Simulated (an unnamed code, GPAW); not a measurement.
## Optical response of a layer of SiSe2 (model structure)

A sheet has no bulk dielectric constant, so the results for SiSe2 (model structure) are given per area. The structure is a model built here, which may or may not match a known phase. The cell is first relaxed with the unnamed code.

Program: GPAW 26.7.0. Level of theory: DFT, PBE, plane-wave PAW (GPAW data sets), scalar-relativistic, RPA, optical limit. Results are calculated unless marked as measured.

Report form: the programs' logs are mostly left out.

**1. The structure**

The cell holds 3 atoms: 2 Se and 1 Si. Its edges and angles: a = 3.558 Å, b = 3.558 Å, c = 29.505 Å, α = 90.0°, β = 90.0°, γ = 120.0°. All Sn replaced by Si in a single layer of SnSe2. Vacuum lies along c. The height across the vacuum is the one that the program set for its solve, not the one typed.

**2. Relaxation**

The structure was built or cut out here, so it is relaxed before any spectrum is computed.

This step: DFT, PBE, plane-wave PAW, default files, scalar-relativistic, relaxation (unnamed code).

The input, input.yaml:

```yaml
crystal:
  lattice:
    - [3.5576036888, 2.9e-09, 0.0]
    - [-1.7788018469, 3.0809751696, 0.0]
    - [0.0, 0.0, 19.055728]
  atoms:
    - { symbol: Se, position: [0.3333333333, 0.6666666667, 0.42515242] }
    - { symbol: Se, position: [0.6666666667, 0.3333333333, 0.57484758] }
    - { symbol: Si, position: [0.0, 0.0, 0.5] }
  periodic: [true, true, false]
kpoints:
  mp_grid: { grid: [7, 7, 1] }
scf:
  occupations: { method: fermi_dirac, width: 0.05 }
hamiltonian:
  xc: pbe
output:
  forces: true
  stress: true
relax:
  f_tol: 0.02
  max_steps: 50
  cell: {}
```

Run with:

```sh
dft run input.yaml --threads 1 --pin off --max-ram 4096MiB --backend cpu --events-out ev --progress --plain --runs-dir out
```

Elapsed: 16 s, on 1 thread of Arm Neoverse V2, shared host; peak memory 0.46 GiB.

With the open boundary the program solves in a cell lengthened to 29.5 Å along the normal; volumes below are of that cell.

Step by step:

| step | energy less that of the first step (eV) | largest force component (eV/Å) | volume (Å³) |
| --- | --- | --- | --- |
| 1 | 0.0000 | 0.0109 | 323.40 |
| 2 | -0.0080 | 0.2705 | 313.86 |
| 3 | 0.0169 | 0.5774 | 308.80 |
| 4 | -0.0138 | 0.0076 | 315.06 |
| 5 | -0.0138 | 0.0004 | 314.76 |
| 6* | -0.0137 | 0.0004 | 314.76 |

Relaxation steps marked * repeat the geometry before them on a plane-wave basis chosen anew for their cell, so energy and pressure can jump there. Relaxation step 3 was tried and not accepted.

The run keeps the 12 symmetry operations that it works with, so distortions that break them were not tested.

| cell as run | before | after | change |
| --- | --- | --- | --- |
| a (Å) | 3.558 | 3.510 | -1.3 % |
| b (Å) | 3.558 | 3.510 | -1.3 % |

The relaxed structure:

```cif
data_structure
_symmetry_space_group_name_H-M 'P 1'
_symmetry_Int_Tables_number 1
_cell_length_a 3.5097
_cell_length_b 3.5097
_cell_length_c 29.5051
_cell_angle_alpha 90.000
_cell_angle_beta 90.000
_cell_angle_gamma 120.000
_cell_volume 314.76
loop_
_atom_site_label
_atom_site_type_symbol
_atom_site_fract_x
_atom_site_fract_y
_atom_site_fract_z
_atom_site_occupancy
Se1 Se 0.33333 0.66667 0.27427 1
Se2 Se 0.66667 0.33333 0.37157 1
Si3 Si 0.00000 0.00000 0.32292 1
```

The relaxation ends with a largest force component of 3.8e-4 eV/Å.

**3. Ground state**

First the ground state: is it a metal or has it a gap?

This step: DFT, PBE, plane-wave PAW (GPAW data sets), scalar-relativistic, ground state (GPAW 26.7.0).

The cell differs from the one that the last finished run ended in (c 29.505 → 19.056 Å).

The input, gs.py:

```python
from ase import Atoms
from ase.dft.bandgap import bandgap
from gpaw import GPAW, PW, FermiDirac

atoms = Atoms(['Se', 'Se', 'Si'],
              cell=[[3.509725555328, 0.000000002864, 0.000000000000],
                    [-1.754862780145, 3.039511489793, 0.000000000000],
                    [0.000000000000, 0.000000000000, 19.055728000000]],
              scaled_positions=[[0.333333333333, 0.666666666667, 0.424672191700],
                                [0.666666666667, 0.333333333333, 0.575327808300],
                                [0.000000000000, 1.000000000000, 0.500000000000]],
              pbc=[True, True, False])
atoms.calc = GPAW(mode=PW(500), xc='PBE', kpts={'size': (7, 7, 1), 'gamma': True},
                  occupations=FermiDirac(0.05), maxiter=150, txt='gs.txt')
print('energy (eV)', atoms.get_potential_energy())
print('Fermi level (eV)', atoms.calc.get_fermi_level())
print('valence electrons', atoms.calc.get_number_of_electrons())
print('gap (eV)', bandgap(atoms.calc, output=None)[0])
print('direct gap (eV)', bandgap(atoms.calc, direct=True, output=None)[0])
atoms.calc.write('gs.gpw')
```

Run with:

```sh
OMP_NUM_THREADS=1 python gs.py
```

Read-outs, printed or worked out from the files:

| Quantity | Value |
| --- | --- |
| energy | -13.36 eV |
| Fermi energy | -1.762 eV |
| gap on the k-mesh | 0.6111 eV |
| direct gap on the mesh | 1.177 eV |
| electrons | 16 |

There is a gap, 0.61 eV on this mesh (points off the mesh can give less), so no carriers' term is needed.

**4. Bands for the response**

At the fixed density, many empty bands are solved on the mesh of the response, since the spectrum sums over them.

This step: DFT, PBE, plane-wave PAW (GPAW data sets), scalar-relativistic, bands at fixed density (GPAW 26.7.0).

The input, nscf.py:

```python
from ase.dft.bandgap import bandgap
from gpaw import GPAW, FermiDirac

calc = GPAW('gs.gpw').fixed_density(kpts={'size': (18, 18, 1), 'gamma': True}, nbands=50, convergence={'bands': 44},
                                    occupations=FermiDirac(0.001), txt='nscf.txt')
print('gap (eV)', bandgap(calc, output=None)[0])
print('direct gap (eV)', bandgap(calc, direct=True, output=None)[0])
print('top band over the Fermi level (eV)', min(calc.get_eigenvalues(kpt=k)[43] for k in range(len(calc.get_ibz_k_points()))) - calc.get_fermi_level())
calc.write('full.gpw', mode='all')
```

Run with:

```sh
OMP_NUM_THREADS=1 python nscf.py
```

Read-outs, printed or worked out from the files:

```
gap on the k-mesh      : 0.4933 eV
direct gap on the mesh : 1.088 eV
```

**5. Dielectric function, RPA**

Local fields let the induced charge screen the field inside the cell, which as a rule lowers ε, most along directions where the density is uneven.

This step: DFT, PBE, plane-wave PAW (GPAW data sets), scalar-relativistic, RPA, optical limit (GPAW 26.7.0).

The input, df.py:

```python
from gpaw.response.df import DielectricFunction

df = DielectricFunction('full.gpw', frequencies={'type': 'nonlinear', 'domega0': 0.03, 'omega2': 8},
                        ecut=60,
                        eta=0.2,
                        nbands=44,
                        truncation='2D',
                        txt='df.txt')
for direction in ['x', 'z']:
    df.get_polarizability(xc='RPA', direction=direction, filename=f'df_{direction}.csv')
```

Run with:

```sh
OMP_NUM_THREADS=1 python df.py
```

Numbers from this step:

* static polarisability along x: 4.487 Å

Some rows of df_x.csv (energy; Re and Im without local fields; Re and Im with them):

```text
0.000000, 5.107821, 0.000000, 4.487183, 0.000000
0.460735, 5.191634, 0.079047, 4.561624, 0.070639
0.943989, 5.504862, 0.247757, 4.842307, 0.228363
1.451455, 5.857146, 0.784274, 5.120504, 0.739589
1.984998, 6.118711, 1.334615, 5.271078, 1.212254
2.546682, 6.920760, 2.088436, 5.878021, 1.810265
3.138794, 7.539372, 3.978844, 6.299989, 3.280833
3.763875, 6.427667, 8.027503, 5.775790, 6.241204
4.424758, 1.869253, 7.339349, 1.939008, 6.406328
5.124608, 0.035818, 8.066763, 0.435968, 6.916323
5.866977, -1.322737, 6.134510, -0.595169, 4.851641
6.655862, -2.670947, 4.545723, -1.144531, 4.383878
7.495775, -1.991924, 2.683062, -2.089259, 2.958625
8.391833, -2.023265, 1.993628, -1.921843, 1.824023
9.349861, -1.950150, 1.358155, -1.689640, 1.323534
10.376517, -1.525835, 0.768860, -1.384534, 0.779711
11.479449, -1.191428, 0.675777, -1.057042, 0.658370
12.667487, -1.018497, 0.568109, -0.872656, 0.548777
13.950874, -0.889676, 0.470341, -0.720957, 0.440626
```

Sum at mesh points, not converged in k; values under the direct gap are tails of Lorentzian lines. Table of absorbance of the free sheet, E ∥ x by photon energy; read off at these points:

| photon energy (eV) | absorbance of the free sheet, E ∥ x (%) |
| --- | --- |
| 0.00 | 0 |
| 0.50 | 0.0249 |
| 1.00 | 0.171 |
| 1.50 | 0.755 |
| 2.00 | 1.53 |
| 2.50 | 2.60 |
| 3.00 | 5.05 |
| 3.50 | 9.68 |
| 4.00 | 15.4 |
| 4.50 | 14.9 |
| 5.00 | 17.8 |
| 5.22 | 18.5 |
| 5.50 | 14.8 |
| 6.00 | 15.4 |
| 6.50 | 14.7 |
| 6.76 | 16.0 |
| 7.00 | 14.0 |
| 7.50 | 12.3 |
| 8.00 | 10.6 |
| 8.50 | 8.77 |
| 9.00 | 8.21 |
| 9.50 | 7.16 |
| 10.00 | 5.65 |
| 10.50 | 4.69 |
| 11.00 | 4.71 |
| 11.50 | 4.54 |
| 12.00 | 4.53 |
| 12.50 | 4.34 |
| 13.00 | 4.20 |
| 13.50 | 3.78 |
| 14.00 | 3.79 |
| 14.50 | 3.89 |

Sum at mesh points, not converged in k; values under the direct gap are tails of Lorentzian lines. Table of Im polarisability per area by photon energy; read off at these points:

| photon energy (eV) | E ∥ x (Å) | E ∥ z (Å) |
| --- | --- | --- |
| 0.00 | 0 | 0 |
| 0.50 | 0.0781 | 3.3e-4 |
| 1.00 | 0.268 | 6.7e-4 |
| 1.50 | 0.797 | 0.00108 |
| 2.00 | 1.22 | 0.00159 |
| 2.50 | 1.68 | 0.00221 |
| 3.00 | 2.79 | 0.00328 |
| 3.50 | 4.84 | 0.00580 |
| 4.00 | 7.25 | 0.0101 |
| 4.50 | 6.16 | 0.0123 |
| 5.00 | 6.86 | 0.0132 |
| 5.17 | 6.96 | 0.0167 |
| 5.50 | 5.01 | 0.0302 |
| 6.00 | 4.79 | 0.0441 |
| 6.50 | 4.19 | 0.0516 |
| 7.00 | 3.69 | 0.0603 |
| 7.50 | 2.95 | 0.0662 |
| 8.00 | 2.34 | 0.0819 |
| 8.50 | 1.78 | 0.108 |
| 9.00 | 1.57 | 0.109 |
| 9.50 | 1.28 | 0.101 |
| 10.00 | 0.943 | 0.104 |
| 10.50 | 0.738 | 0.129 |
| 11.00 | 0.706 | 0.164 |
| 11.50 | 0.650 | 0.148 |
| 12.00 | 0.623 | 0.147 |
| 12.50 | 0.571 | 0.156 |
| 13.00 | 0.531 | 0.176 |
| 13.50 | 0.457 | 0.189 |
| 14.00 | 0.443 | 0.187 |
| 14.50 | 0.439 | 0.199 |

The absorbance of the free sheet, E ∥ x has its highest peak at 5.22 eV. 

**6. What came out**

- static polarisability along x: 4.49 Å

At this level (PBE, RPA) the SiSe2 sheet has a static in-plane polarisability of 4.49 Å and absorbs 2.1 % of green light at normal incidence. On the mesh the gap is 0.49 eV and the least direct gap 1.09 eV, so on this mesh the band edges lie at different points. Excitons and phonon-assisted transitions are missing; PBE gaps are as a rule too small, which pulls the onset down and the polarisability up. GPAW gives the polarisability directly, with the Coulomb interaction cut off across the sheet. The sum runs over mesh points 0.11 Å⁻¹ apart with no interpolation, so peaks are partly noise of the mesh; over so small a direct gap single mesh points weigh heavily, so ε∞, n and their changes from run to run can be far off.

[Machine, clock and banner lines and Python warnings are left out of the logs.]

[Logs are printed without paths, hosts, clocks, repeated set-up lines and the standing remarks that a program may print on its own settings, such as how far it seeks lower states.]

[Hosts, paths, dates, database ids (printed as entryN), source tags and the programs' standing remarks are cut or masked in the printed files.]
